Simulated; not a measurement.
**Si_Cd (+1) in a 54-atom cell of CdS (F-43m)**

How does the lattice of CdS (F-43m) respond to Si_Cd at charge +1, and which states lie at the filling edge? The model is a cell of 54 host atoms with 1 Cd taken out and 1 Si put in.

Program: an electronic-structure code. Level of theory: plane-wave PAW DFT, r2SCAN; relaxation and single points of a defect supercell at fixed charge in a uniform background. Results are calculated unless marked as measured.

### 1. Set-up

The cell holds 54 atoms: 26 Cd, 27 S and 1 Si. Cell: a = 12.471 Å, b = 12.471 Å, c = 12.471 Å, α = 60.0°, β = 60.0°, γ = 60.0°. It derives from CdS (space group F-43m). Nearest the centre at fractional (0.667, 0.333, 0.667): Si47 at 0.00 Å, S40 at 2.55 Å, S28 at 2.55 Å, S22 at 2.55 Å, S24 at 2.55 Å, Cd37 at 4.16 Å, Cd51 at 4.16 Å, Cd45 at 4.16 Å. The cell carries charge +1.

As a file:

```xyz
54
Lattice="0.0000 8.8180 8.8180 8.8180 0.0000 8.8180 8.8180 8.8180 0.0000" Properties=species:S:1:pos:R:3 pbc="T T T"
Cd    0.0000    0.0000    0.0000
S     4.4090    4.4090    4.4090
Cd    2.9393    2.9393    0.0000
S     7.3484    7.3484    4.4090
Cd    5.8787    5.8787    0.0000
S    10.2877   10.2877    4.4090
Cd    2.9393    0.0000    2.9393
S     7.3484    4.4090    7.3484
Cd    5.8787    2.9393    2.9393
S    10.2877    7.3484    7.3484
Cd    8.8180    5.8787    2.9393
S    13.2270   10.2877    7.3484
Cd    5.8787    0.0000    5.8787
S    10.2877    4.4090   10.2877
Cd    8.8180    2.9393    5.8787
S    13.2270    7.3484   10.2877
Cd   11.7574    5.8787    5.8787
S    16.1664   10.2877   10.2877
Cd    0.0000    2.9393    2.9393
S     4.4090    7.3484    7.3484
Cd    2.9393    5.8787    2.9393
S     7.3484   10.2877    7.3484
Cd    5.8787    8.8180    2.9393
S    10.2877   13.2270    7.3484
Cd    2.9393    2.9393    5.8787
S     7.3484    7.3484   10.2877
Cd    5.8787    5.8787    5.8787
S    10.2877   10.2877   10.2877
Cd    8.8180    8.8180    5.8787
S    13.2270   13.2270   10.2877
Cd    5.8787    2.9393    8.8180
S    10.2877    7.3484   13.2270
Cd    8.8180    5.8787    8.8180
S    13.2270   10.2877   13.2270
Cd   11.7574    8.8180    8.8180
S    16.1664   13.2270   13.2270
Cd    0.0000    5.8787    5.8787
S     4.4090   10.2877   10.2877
Cd    2.9393    8.8180    5.8787
S     7.3484   13.2270   10.2877
Cd    5.8787   11.7574    5.8787
S    10.2877   16.1664   10.2877
Cd    2.9393    5.8787    8.8180
S     7.3484   10.2877   13.2270
Cd    5.8787    8.8180    8.8180
S    10.2877   13.2270   13.2270
Si    8.8180   11.7574    8.8180
S    13.2270   16.1664   13.2270
Cd    5.8787    5.8787   11.7574
S    10.2877   10.2877   16.1664
Cd    8.8180    8.8180   11.7574
S    13.2270   13.2270   16.1664
Cd   11.7574   11.7574   11.7574
S    16.1664   16.1664   16.1664
```

Known beforehand: the electronic dielectric constant, 6.49, and the static one, 10.34, computed on the host (DFPT, PBEsol, on the r2SCAN cell), and a cell off the functional's own equilibrium shifts the ionic part.

The cell's shortest repeat is 12.5 Å.

The run is spin-polarised, with the moment locked to 1 μB.

### 2. Relaxation, r2SCAN

Random displacements of about 0.05 Å break the site symmetry at the start, so that the relaxation can reach a distorted minimum if there is one. Forces are taken at one point at (¼, ¼, ¼). The cell holds 1 electron fewer than the neutral one, with a uniform background that keeps it neutral on the whole. The electron count is odd, so at least one spin is unpaired; this run locks the moment at 1 μB.

qp1_M1.relax/input.yaml reads:

```yaml
crystal:
  lattice:
    - [0.0, 2.93934313, 2.93934313]
    - [2.93934313, 0.0, 2.93934313]
    - [2.93934313, 2.93934313, 0.0]
  atoms:
    - { symbol: Cd, position: [0.0, 0.0, 0.0] }
    - { symbol: S, position: [0.75, 0.75, 0.75] }
  supercell: [3, 3, 3]
  defects: [{ substitution: { at: 46, symbol: Si } }]
total_charge: 1
basis:
  ecutwfc: 500
  xc_grid: 2
hamiltonian:
  xc: r2scan
  pseudopotentials: { kind: paw, paw: { folder: soft_1 } }
kpoints:
  mp_grid: { grid: [1, 1, 1], shift: [0.25, 0.25, 0.25] }
magnetization:
  spin_polarized: true
  initial_magnetization: 1
  spin_locking: { lock_magnetization: hard }
scf:
  occupations: { method: fixed }
  max_iter: 60
output:
  forces: true
  charged_corrections: { epsilon: 6.49, static_epsilon: 10.34 }
relax:
  f_tol: 0.02
  max_steps: 80
  random_displacement: { amplitude: 0.05, seed: 9887 }
checkpoint:
  write: "../qp1_M1.relax.run"
  compress: false
  write_wavefunctions: true
  write_every: 100000
```

The run is started by

```sh
$ dft run input.yaml --threads 4 --pin off --max-ram 15073MiB --backend cpu --events-out ev --progress --plain --runs-dir out
```

Numbers of over 12 decimals in the logs are rounded to 6 here.

The log of the run:

```text
[... repeated set-up lines and file paths are left out, and long positions are rounded to six places ...]
Warning: This run holds its total moment fixed (magnetization.spin_locking.lock_magnetization: hard) and mixes its density by anderson or broyden (scf.mixing.algorithm, typed or taken by auto). [...]
Engine: dft, aarch64-unknown-linux-gnu
Pseudopotentials: kind: paw
Pseudopotential: Cd, paw, valence charge 20, recommended cutoff 500 eV (meta_gga), soft_1/Cd.paw
Pseudopotential: S, paw, valence charge 6, recommended cutoff 500 eV (meta_gga), soft_1/S.paw
Pseudopotential: Si, paw, valence charge 4, recommended cutoff 500 eV (meta_gga), soft_1/Si.paw
Functional definition: r2SCAN
  parameter k0 = 0.174
  parameter k1 = 0.065
  parameter a1 = 4.9479
  exchange = r2scan_x(k0 = k0, k1 = k1, a1 = a1)
  correlation = r2scan_c
Crystal: 54 atoms, lattice volume = 1371.338 Å³
Basis set: ecut = 500 eV, 34717 PW (Γ), exchange–correlation on 192×192×192 points (8 copies of the dense FFT grid, shifted against one another)
Bands: 412, of which v1, the nominal top of the filled ones, is band 343 counted from 1 (342 counted from 0)
Symmetry: 1 space group operations
k-points: 1
Non-local potential: Cd, projectors of the file, l = 0: 3, l = 1: 2, l = 2: 2, l = 3: 1
Non-local potential: S, projectors of the file, l = 0: 2, l = 1: 2, l = 2: 1
Non-local potential: Si, projectors of the file, l = 0: 2, l = 1: 2, l = 2: 1
PAW form: soft (Blöchl's): semilocal exchange-correlation on the pseudo side does not see the compensation charge
PAW frozen core: Cd, regenerated for the run's functional (the file was generated under x = pbe(κ = 0.804, μ = 0.219515), c = pbe(β = 0.066725))
PAW frozen core: S, regenerated for the run's functional (the file was generated under x = pbe(κ = 0.804, μ = 0.219515), c = pbe(β = 0.066725))
PAW frozen core: Si, regenerated for the run's functional (the file was generated under x = pbe(κ = 0.804, μ = 0.219515), c = pbe(β = 0.066725))
PAW one-centre angular grid: Cd, 590 points (default); XC on 160 Gauss nodes
PAW one-centre angular grid: S, 302 points (default); XC on 160 Gauss nodes
PAW one-centre angular grid: Si, 302 points (default); XC on 160 Gauss nodes
Initial density: superposition of atomic densities (chi_scale 0.1, normalization cell, long waves kept (reshape's long-wave potential 0.18 eV rms))
Starting moments: Σ|m| = 1 μB on 54 of 54 sites
Initial wavefunctions: pseudopotential atomic-orbital guess
Functional: x = r2scan, c = r2scan; τ floored in thin density (d = 2e-4 eV/Å³)
SCF iter   1: F=—  HF=-240119.256512 eV  |F-HF|=—  |Δ(HF+E_count)|=         —  Δρ=1.91e-2 (↑1.78e-2 ↓1.91e-2)  dr2=2.35e1  dr2_τ=9.55e-2  dr2_m=1.32e-2  M=1.000 μB ∫|m|=1.000 μB  β_m=1.20  ethr=3.10e-3  ⟨swp⟩=5.0  Hψ=2385  notcnv=0  defer=132
preconditioner: auto → Resta (q_TF=auto, 2.430 Å⁻¹)  ε∞=4.2  [insulator: Δε(μ)=0.655 eV  Ē_g=12.337 eV  n_scr=330 (ndim 8)  ℏωp=21.9 eV  f_vac=0.071  ε∞_Penn≈4.2]
spin=Collinear: Resta preconditioning applied to the charge; magnetization (m = ρ↑ − ρ↓) channel mixes plain (no charge-response kernel on spin).
SCF iter   2: F=—  HF=-240116.610572 eV  |F-HF|=—  |Δ(HF+E_count)|=    2.65e0  Δρ=1.19e-2 (↑1.18e-2 ↓1.19e-2)  dr2=8.64e0  dr2_τ=1.06e-1  dr2_m=8.73e-3  M=1.000 μB ∫|m|=1.066 μB  β_m=1.20  ethr=3.10e-3  ⟨swp⟩=2.0  Hψ=924  notcnv=0  defer=134  κ⁻¹=1.0e0(r=1)
SCF iter   3: F=—  HF=-240116.250808 eV  |F-HF|=—  |Δ(HF+E_count)|=   3.60e-1  Δρ=5.13e-3 (↑5.12e-3 ↓5.13e-3)  dr2=1.28e0  dr2_τ=9.60e-3  dr2_m=5.40e-3  M=1.000 μB ∫|m|=1.249 μB  β_m=1.20  ethr=1.26e-3  ⟨swp⟩=3.0  Hψ=1474  notcnv=0  defer=134  κ⁻¹=3.6e-2(r=2)
SCF iter   4: F=—  HF=-240116.362806 eV  |F-HF|=—  |Δ(HF+E_count)|=   1.12e-1  Δρ=2.82e-3 (↑2.82e-3 ↓2.81e-3)  dr2=4.04e-1  dr2_τ=1.82e-3  dr2_m=8.18e-4  M=1.000 μB ∫|m|=1.170 μB  β_m=1.20  ethr=1.87e-4  ⟨swp⟩=2.5  Hψ=1371  notcnv=0  defer=135  κ⁻¹=1.6e-2(r=3)
SCF iter   5: F=—  HF=-240116.414944 eV  |F-HF|=—  |Δ(HF+E_count)|=   5.21e-2  Δρ=9.08e-4 (↑9.08e-4 ↓8.91e-4)  dr2=5.15e-2  dr2_τ=2.61e-4  dr2_m=4.87e-4  M=1.000 μB ∫|m|=1.155 μB  β_m=1.20  ethr=5.89e-5  ⟨swp⟩=3.0  Hψ=1151  notcnv=0  defer=135  κ⁻¹=1.8e-3(r=4)
SCF iter   6: F=—  HF=-240116.422506 eV  |F-HF|=—  |Δ(HF+E_count)|=   7.56e-3  Δρ=5.61e-4 (↑5.61e-4 ↓5.30e-4)  dr2=1.51e-2  dr2_τ=1.07e-4  dr2_m=1.54e-4  M=1.000 μB ∫|m|=1.160 μB  β_m=1.20  ethr=7.52e-6  ⟨swp⟩=3.0  Hψ=1179  notcnv=0  defer=135  κ⁻¹=7.6e-4(r=5)
SCF iter   7: F=—  HF=-240116.426182 eV  |F-HF|=—  |Δ(HF+E_count)|=   3.68e-3  Δρ=2.81e-4 (↑2.81e-4 ↓2.78e-4)  dr2=3.24e-3  dr2_τ=4.76e-5  dr2_m=4.45e-5  M=1.000 μB ∫|m|=1.162 μB  β_m=1.20  ethr=2.21e-6  ⟨swp⟩=2.0  Hψ=1149  notcnv=0  defer=135  κ⁻¹=1.2e-4(r=6)
SCF iter   8: F=—  HF=-240116.427323 eV  |F-HF|=—  |Δ(HF+E_count)|=   1.14e-3  Δρ=1.44e-4 (↑1.44e-4 ↓1.44e-4)  dr2=9.35e-4  dr2_τ=1.12e-5  dr2_m=8.40e-6  M=1.000 μB ∫|m|=1.158 μB  β_m=1.20  ethr=4.74e-7  ⟨swp⟩=2.5  Hψ=1306  notcnv=0  defer=135  κ⁻¹=3.6e-5(r=7)
SCF iter   9: F=—  HF=-240116.427862 eV  |F-HF|=—  |Δ(HF+E_count)|=   5.39e-4  Δρ=5.46e-5 (↑5.46e-5 ↓5.44e-5)  dr2=1.47e-4  dr2_τ=9.92e-7  dr2_m=2.76e-6  M=1.000 μB ∫|m|=1.158 μB  β_m=1.20  ethr=1.37e-7  ⟨swp⟩=2.0  Hψ=1169  notcnv=0  defer=135  κ⁻¹=9.3e-6(r=8)
SCF iter  10: F=—  HF=-240116.427925 eV  |F-HF|=—  |Δ(HF+E_count)|=   6.26e-5  Δρ=2.91e-5 (↑2.91e-5 ↓2.85e-5)  dr2=3.89e-5  dr2_τ=4.70e-7  dr2_m=2.78e-7  M=1.000 μB ∫|m|=1.159 μB  β_m=1.20  ethr=2.14e-8  ⟨swp⟩=2.0  Hψ=1172  notcnv=0  defer=135  κ⁻¹=2.6e-6(r=8)
SCF iter  11: F=—  HF=-240116.427944 eV  |F-HF|=—  |Δ(HF+E_count)|=   1.86e-5  Δρ=1.38e-5 (↑1.30e-5 ↓1.38e-5)  dr2=6.15e-6  dr2_τ=1.31e-7  dr2_m=1.91e-7  M=1.000 μB ∫|m|=1.158 μB  β_m=1.20  ethr=1.46e-9  ⟨swp⟩=2.0  Hψ=2479  notcnv=0  κ⁻¹=1.1e-5(r=8)
SCF iter  12: F=-240116.427943 eV  HF=-240116.427944 eV  |F-HF|=6.30e-7  |Δ(HF+E_count)|=   4.90e-7  Δρ=7.03e-6 (↑6.76e-6 ↓7.03e-6)  dr2=1.55e-6  dr2_τ=2.45e-8  dr2_m=3.49e-8  M=1.000 μB ∫|m|=1.158 μB  ethr=8.97e-10  ⟨swp⟩=3.5  Hψ=1995  notcnv=0
SCF 1 converged in 12 iterations: F = -240116.427943 eV  dr2 = 1.55e-6
  greatest PAW one-centre occupation: 1.002 electrons in one spin orbital (limit 2), on the Cd atom at site 50 (counted from 0), in its partial waves of l = 0
relax step   1: F+E_penalty+E_count = -240116.42794345 eV  Δ(F+E_penalty+E_count) = +0.000e0 eV  max|allowed force component| = 1.082e0 eV/Å  Δτ_max = 0.0000 Å  (12 SCF iters, dr2 threshold 1.00e-5 eV, accepted)
[... the SCF cycles and remarks between the steps are left out from here to the last step ...]
[...]
SCF iter   4: F=—  HF=-240118.144688 eV  |F-HF|=—  |Δ(HF+E_count)|=   8.89e-5  Δρ=2.98e-5 (↑2.93e-5 ↓2.98e-5)  dr2=5.81e-5  dr2_τ=4.25e-7  dr2_m=3.31e-8  M=1.000 μB ∫|m|=1.067 μB  β_m=1.20  ethr=4.66e-8  ⟨swp⟩=2.0  Hψ=1381  notcnv=0  defer=128  κ⁻¹=1.2e-4(r=3)
SCF iter   5: F=—  HF=-240118.143950 eV  |F-HF|=—  |Δ(HF+E_count)|=   7.38e-4  Δρ=1.01e-5 (↑1.01e-5 ↓9.94e-6)  dr2=1.09e-5  dr2_τ=6.08e-8  dr2_m=1.17e-7  M=1.000 μB ∫|m|=1.067 μB  β_m=1.20  ethr=8.49e-9  ⟨swp⟩=2.0  Hψ=1163  notcnv=0  defer=128  κ⁻¹=6.4e-5(r=4)
SCF iter   6: F=—  HF=-240118.143949 eV  |F-HF|=—  |Δ(HF+E_count)|=   3.23e-7  Δρ=7.79e-6 (↑7.79e-6 ↓7.52e-6)  dr2=1.70e-6  dr2_τ=3.24e-8  dr2_m=8.50e-9  M=1.000 μB ∫|m|=1.067 μB  β_m=1.20  ethr=1.58e-9  ⟨swp⟩=2.0  Hψ=1173  notcnv=0  defer=128  κ⁻¹=1.9e-5(r=5)
SCF iter   7: F=—  HF=-240118.143950 eV  |F-HF|=—  |Δ(HF+E_count)|=   6.68e-7  Δρ=5.01e-6 (↑4.79e-6 ↓5.01e-6)  dr2=6.03e-7  dr2_τ=1.62e-8  dr2_m=8.94e-9  M=1.000 μB ∫|m|=1.067 μB  β_m=1.20  ethr=2.48e-10  ⟨swp⟩=2.0  Hψ=1168  notcnv=0  defer=128  κ⁻¹=1.2e-5(r=6)
SCF iter   8: F=—  HF=-240118.143950 eV  |F-HF|=—  |Δ(HF+E_count)|=   3.94e-7  Δρ=1.13e-6 (↑1.13e-6 ↓1.07e-6)  dr2=7.69e-8  dr2_τ=5.62e-10  dr2_m=7.38e-10  M=1.000 μB ∫|m|=1.067 μB  β_m=1.20  ethr=1.46e-11  ⟨swp⟩=2.0  Hψ=2690  notcnv=0  κ⁻¹=8.3e-7(r=7)
SCF iter   9: F=-240118.143950 eV  HF=-240118.143950 eV  |F-HF|=1.68e-8  |Δ(HF+E_count)|=   1.02e-8  Δρ=6.92e-7 (↑6.42e-7 ↓6.92e-7)  dr2=3.22e-8  dr2_τ=1.62e-10  dr2_m=3.57e-10  M=1.000 μB ∫|m|=1.067 μB  ethr=1.12e-11  ⟨swp⟩=3.0  Hψ=1936  notcnv=0
SCF 7 converged in 9 iterations: F = -240118.143950 eV  dr2 = 3.22e-8
relax step   7: F+E_penalty+E_count = -240118.14395044 eV  Δ(F+E_penalty+E_count) = -1.031e-3 eV  max|allowed force component| = 1.201e-2 eV/Å  Δτ_max = 0.0090 Å  (9 SCF iters, accepted)
NSCF: frozen V_eff on 1 k-points
the band table was solved once a step of the walk had ended and its energy, with any forces and stress, was formed, with the checks that follow a solve (3389 applications of the Hamiltonian). They found nothing against the state; [...]
iter 1 solved again at ethr=4.72e-12 eV; its pass at ethr=3.10e-3 eV (dr2=3.23e-8 eV) is discarded
SCF iter   1: F=—  HF=-240118.143950 eV  |F-HF|=—  |Δ(HF+E_count)|=         —  Δρ=6.91e-7 (↑6.42e-7 ↓6.91e-7)  dr2=3.21e-8  dr2_τ=1.63e-10  dr2_m=3.57e-10  M=1.000 μB ∫|m|=1.067 μB  β_m=1.20  ethr=4.72e-12  ⟨swp⟩=2.0  Hψ=2310  notcnv=0
SCF iter   2: F=-240118.143950 eV  HF=-240118.143950 eV  |F-HF|=6.61e-9  |Δ(HF+E_count)|=   1.69e-8  Δρ=5.13e-7 (↑5.13e-7 ↓4.99e-7)  dr2=1.92e-8  dr2_τ=8.60e-11  dr2_m=3.84e-11  M=1.000 μB ∫|m|=1.067 μB  ethr=4.68e-12  ⟨swp⟩=3.0  Hψ=1599  notcnv=0
SCF 8 converged in 2 iterations: F = -240118.143950 eV  dr2 = 1.92e-8
NSCF: frozen V_eff on 1 k-points
the band table was solved once a step of the walk had ended and its energy, with any forces and stress, was formed, with the checks that follow a solve (2365 applications of the Hamiltonian). They found nothing against the state; [...]
SCF converged after 2 iterations
Stability not checked: this state was not tested for a lower state beside it, because the mixer in use, unlike msr1, does not test its closes by its own steps (another_mixer; see scf.mixing.algorithm and scf.lower_state_search)
Magnetization: 1.0000 μB (343.0000 up, 342.0000 down)
Absolute magnetization: 1.0772 μB (∫|ρ↑−ρ↓|, with the PAW one-centre terms)
Spin contamination: 0.0004 ħ² per cell (⟨S²⟩ above its minimum at these occupations)
Per-site moments (μB) at R_I (Å): [(0.00264495, 1.045065), (0.012803, 1.048494), (0.00261662, 1.040503), [... 51 left out ...]
Free energy (F): -240118.143950 eV
Harris-Foulkes:  -240118.143950 eV  (|F-HF|=6.61e-9)
Internal energy: -240118.143950 eV  (E = F + TS)
E sigma→0 (E₀):  -240118.143950 eV
Fermi energy:    7.978308 (↑ 7.978308, ↓ 6.145171) eV
--- Per-component energies (eV) ---
  E_band       = -14130.051888
  E_kinetic    = 14325.125636
  E_local      = -107665.995160  (includes V_loc(G=0)·N_el)
  E_nonlocal   = 4106.632643
  E_hartree    = 49006.417852
  E_xc         = -6168.065601
  E_vxc        = -8066.496144  (∫ρ·V_xc dr)
  E_paw        = -124348.940472  (= ΣΔE_a)
  E_vpaw       = -15343.854980  (= ΣTr[D̂ρ^β])
  E_aug_tail   = 0.000385  (compensation charges beyond the density's cutoff)
  E_vtau       = 501.695919  (kinetic-family band-sum trace: ∫τ·v_τ [+ j·A + Jᵃ·Aᵃ] dr)
  E_ewald      = -69355.595217
  E_core_change = -17.724018  (= ΣΔE_core)
  E_smearing   = -0.000000  (= −TS)
  E_closure    = 0.000000  (closes the sum)
  E_deformation_potential = 12.373218  (in the stress; not in F)
  Σ components = -240118.143950   (vs F -240118.143950, Δ=0.00e0)
--- Forces (eV/Å), atoms counted from 1 ---
  atom   1  Cd    -0.00019516     0.00033630    -0.00159277
  atom   2  S     -0.00122223    -0.00003512     0.00263723
  [... 19 atoms left out ...]
  atom  22  S     -0.01192932    -0.00112622    -0.00474637
  [... 1 atom left out ...]
  atom  24  S      0.00183155     0.00927189     0.00033848
  atom  25  Cd     0.00607737    -0.00355641    -0.00533271
  [... 2 atoms left out ...]
  atom  28  S      0.00559900    -0.00017432     0.00998455
  [... 8 atoms left out ...]
  atom  37  Cd    -0.00300435     0.00479451    -0.00432103
  [... 2 atoms left out ...]
  atom  40  S     -0.00279104     0.00584812     0.00203338
  atom  41  Cd    -0.00428236     0.00245364    -0.00454497
  [... 1 atom left out ...]
  atom  43  Cd     0.00447009     0.00288697     0.00322752
  [... 3 atoms left out ...]
  atom  47  Si    -0.00201065    -0.00013137    -0.00051729
  [... 5 atoms left out ...]
  atom  53  Cd     0.00389963     0.00316490     0.00364752
  [... 1 atom left out ...]
  max |Σ_I F_I| component: 4.44e-3 eV/Å
--- Charged-cell corrections in eV (Makov–Payne, q = +1.000 e, ε = 10.340) ---
  F (periodic)     = -240118.143950  (uncorrected; the corrections below are reported, never added to it)
  E_corr1          = +0.181020  (monopole, q²α_M/2εL)
  F Makov-Payne    = -240117.962931  (F + E_corr1; no measured alignment; for a localised charge, not one spread in a band: unchecked)
  no potential alignment in this run, which stands beside a crystal: run the host's input off dft write-host-input, and read the two finished runs by dft place-levels (neither reads a slab, a wire or a sheet, whose cell leaves a vacuum)
--- Band table (eV) ---
  k-point 0 ↑: bands = ["-97.9563", "-97.9558", "-97.9555", "-97.9502", [... 404 left out ...] "13.7874", "13.7877", "13.8002", "13.8305"]
  k-point 0 ↓: bands = ["-97.9555", "-97.9550", "-97.9547", "-97.9497", [... 404 left out ...] "13.8097", "13.8100", "13.8328", "13.8549"]
--- Relaxed structure (7 steps of the walk, 6 accepted, 0 SCFs on fresh bases) ---
  F+E_penalty+E_count = -240118.14395044 eV   max|allowed force component| = 1.201e-2 eV/Å
  atoms:
    - { symbol: Cd, position: [0.002049, -0.002090, 0.000824] }
    - { symbol: S, position: [0.250275, 0.250205, 0.249143] }
    [... 19 atoms left out ...]
    - { symbol: S, position: [0.596321, 0.262347, 0.595309] }
    [... 1 atom left out ...]
    - { symbol: S, position: [0.595586, 0.261565, 0.880874] }
    - { symbol: Cd, position: [0.330085, 0.335543, -0.002394] }
    [... 2 atoms left out ...]
    - { symbol: S, position: [0.595627, 0.547851, 0.594509] }
    [... 8 atoms left out ...]
    - { symbol: Cd, position: [0.669804, -0.004060, -0.002476] }
    [... 2 atoms left out ...]
    - { symbol: S, position: [0.881986, 0.261550, 0.594519] }
    - { symbol: Cd, position: [0.669990, -0.004249, 0.668740] }
    [... 1 atom left out ...]
    - { symbol: Cd, position: [0.669461, 0.335170, -0.002764] }
    [... 3 atoms left out ...]
    - { symbol: Si, position: [0.667563, 0.333437, 0.666438] }
    [... 5 atoms left out ...]
    - { symbol: Cd, position: [0.669413, 0.664202, 0.668214] }
    [... 1 atom left out ...]
```

Elapsed: 11 min, on 4 threads of Arm Neoverse V2, shared host; peak memory 7.9 GiB; 45 min of CPU time.

Relaxation path:

```csv
step,energy less that of the first step (eV),largest force component (eV/Å)
1,0.0000,1.0822
2,-1.2189,0.5927
3,-1.5575,0.4497
4,-1.4772,0.9492
5,-1.6989,0.2089
6,-1.7150,0.0215
7,-1.7160,0.0120
```

Relaxation step 4 was tried and not accepted.

The atoms that moved most (Å, from the sites as typed, ahead of the random displacement, the mean shift of all atoms taken out):

```
atom      dx      dy      dz  length
 S22   0.223   0.221   0.222   0.384
 S40   0.209  -0.207  -0.206   0.359
 S24  -0.205  -0.207   0.208   0.358
 S28  -0.206   0.208  -0.206   0.358
 Cd5  -0.011   0.008  -0.049   0.051
 Cd9  -0.011  -0.049   0.007   0.051
Cd51  -0.049  -0.010   0.007   0.051
Cd25   0.007  -0.049  -0.011   0.051
```

The largest force component ends at 0.0120 eV/Å, within the tolerance of 0.02 eV/Å. The energy fell by 1.72 eV, counted from the randomly displaced start.

Neighbours of Si47 at the end:

```csv
atom,distance (Å)
S22,2.173
S28,2.183
S40,2.183
S24,2.183
Cd53,4.148
Cd43,4.148
Cd11,4.148
Cd35,4.169
Cd37,4.169
Cd25,4.170
Cd51,4.170
Cd9,4.171
Cd5,4.171
Cd29,4.182
Cd41,4.182
Cd45,4.182
```

[end of part 1 of 2]

[Logs are printed without paths, hosts, clocks, repeated set-up lines and the standing remarks that a program may print on its own settings, such as how far it seeks lower states.]

[Hosts, paths, dates, database ids (printed as entryN), source tags and the programs' standing remarks are cut or masked in the printed files.]

[A defect's name tells the site on which it was built; relaxed atoms can leave that site.]

[For some hosts the program warned that the k-mesh of the response run may be too coarse for force constants and the static dielectric constant; such warnings are not shown here.]
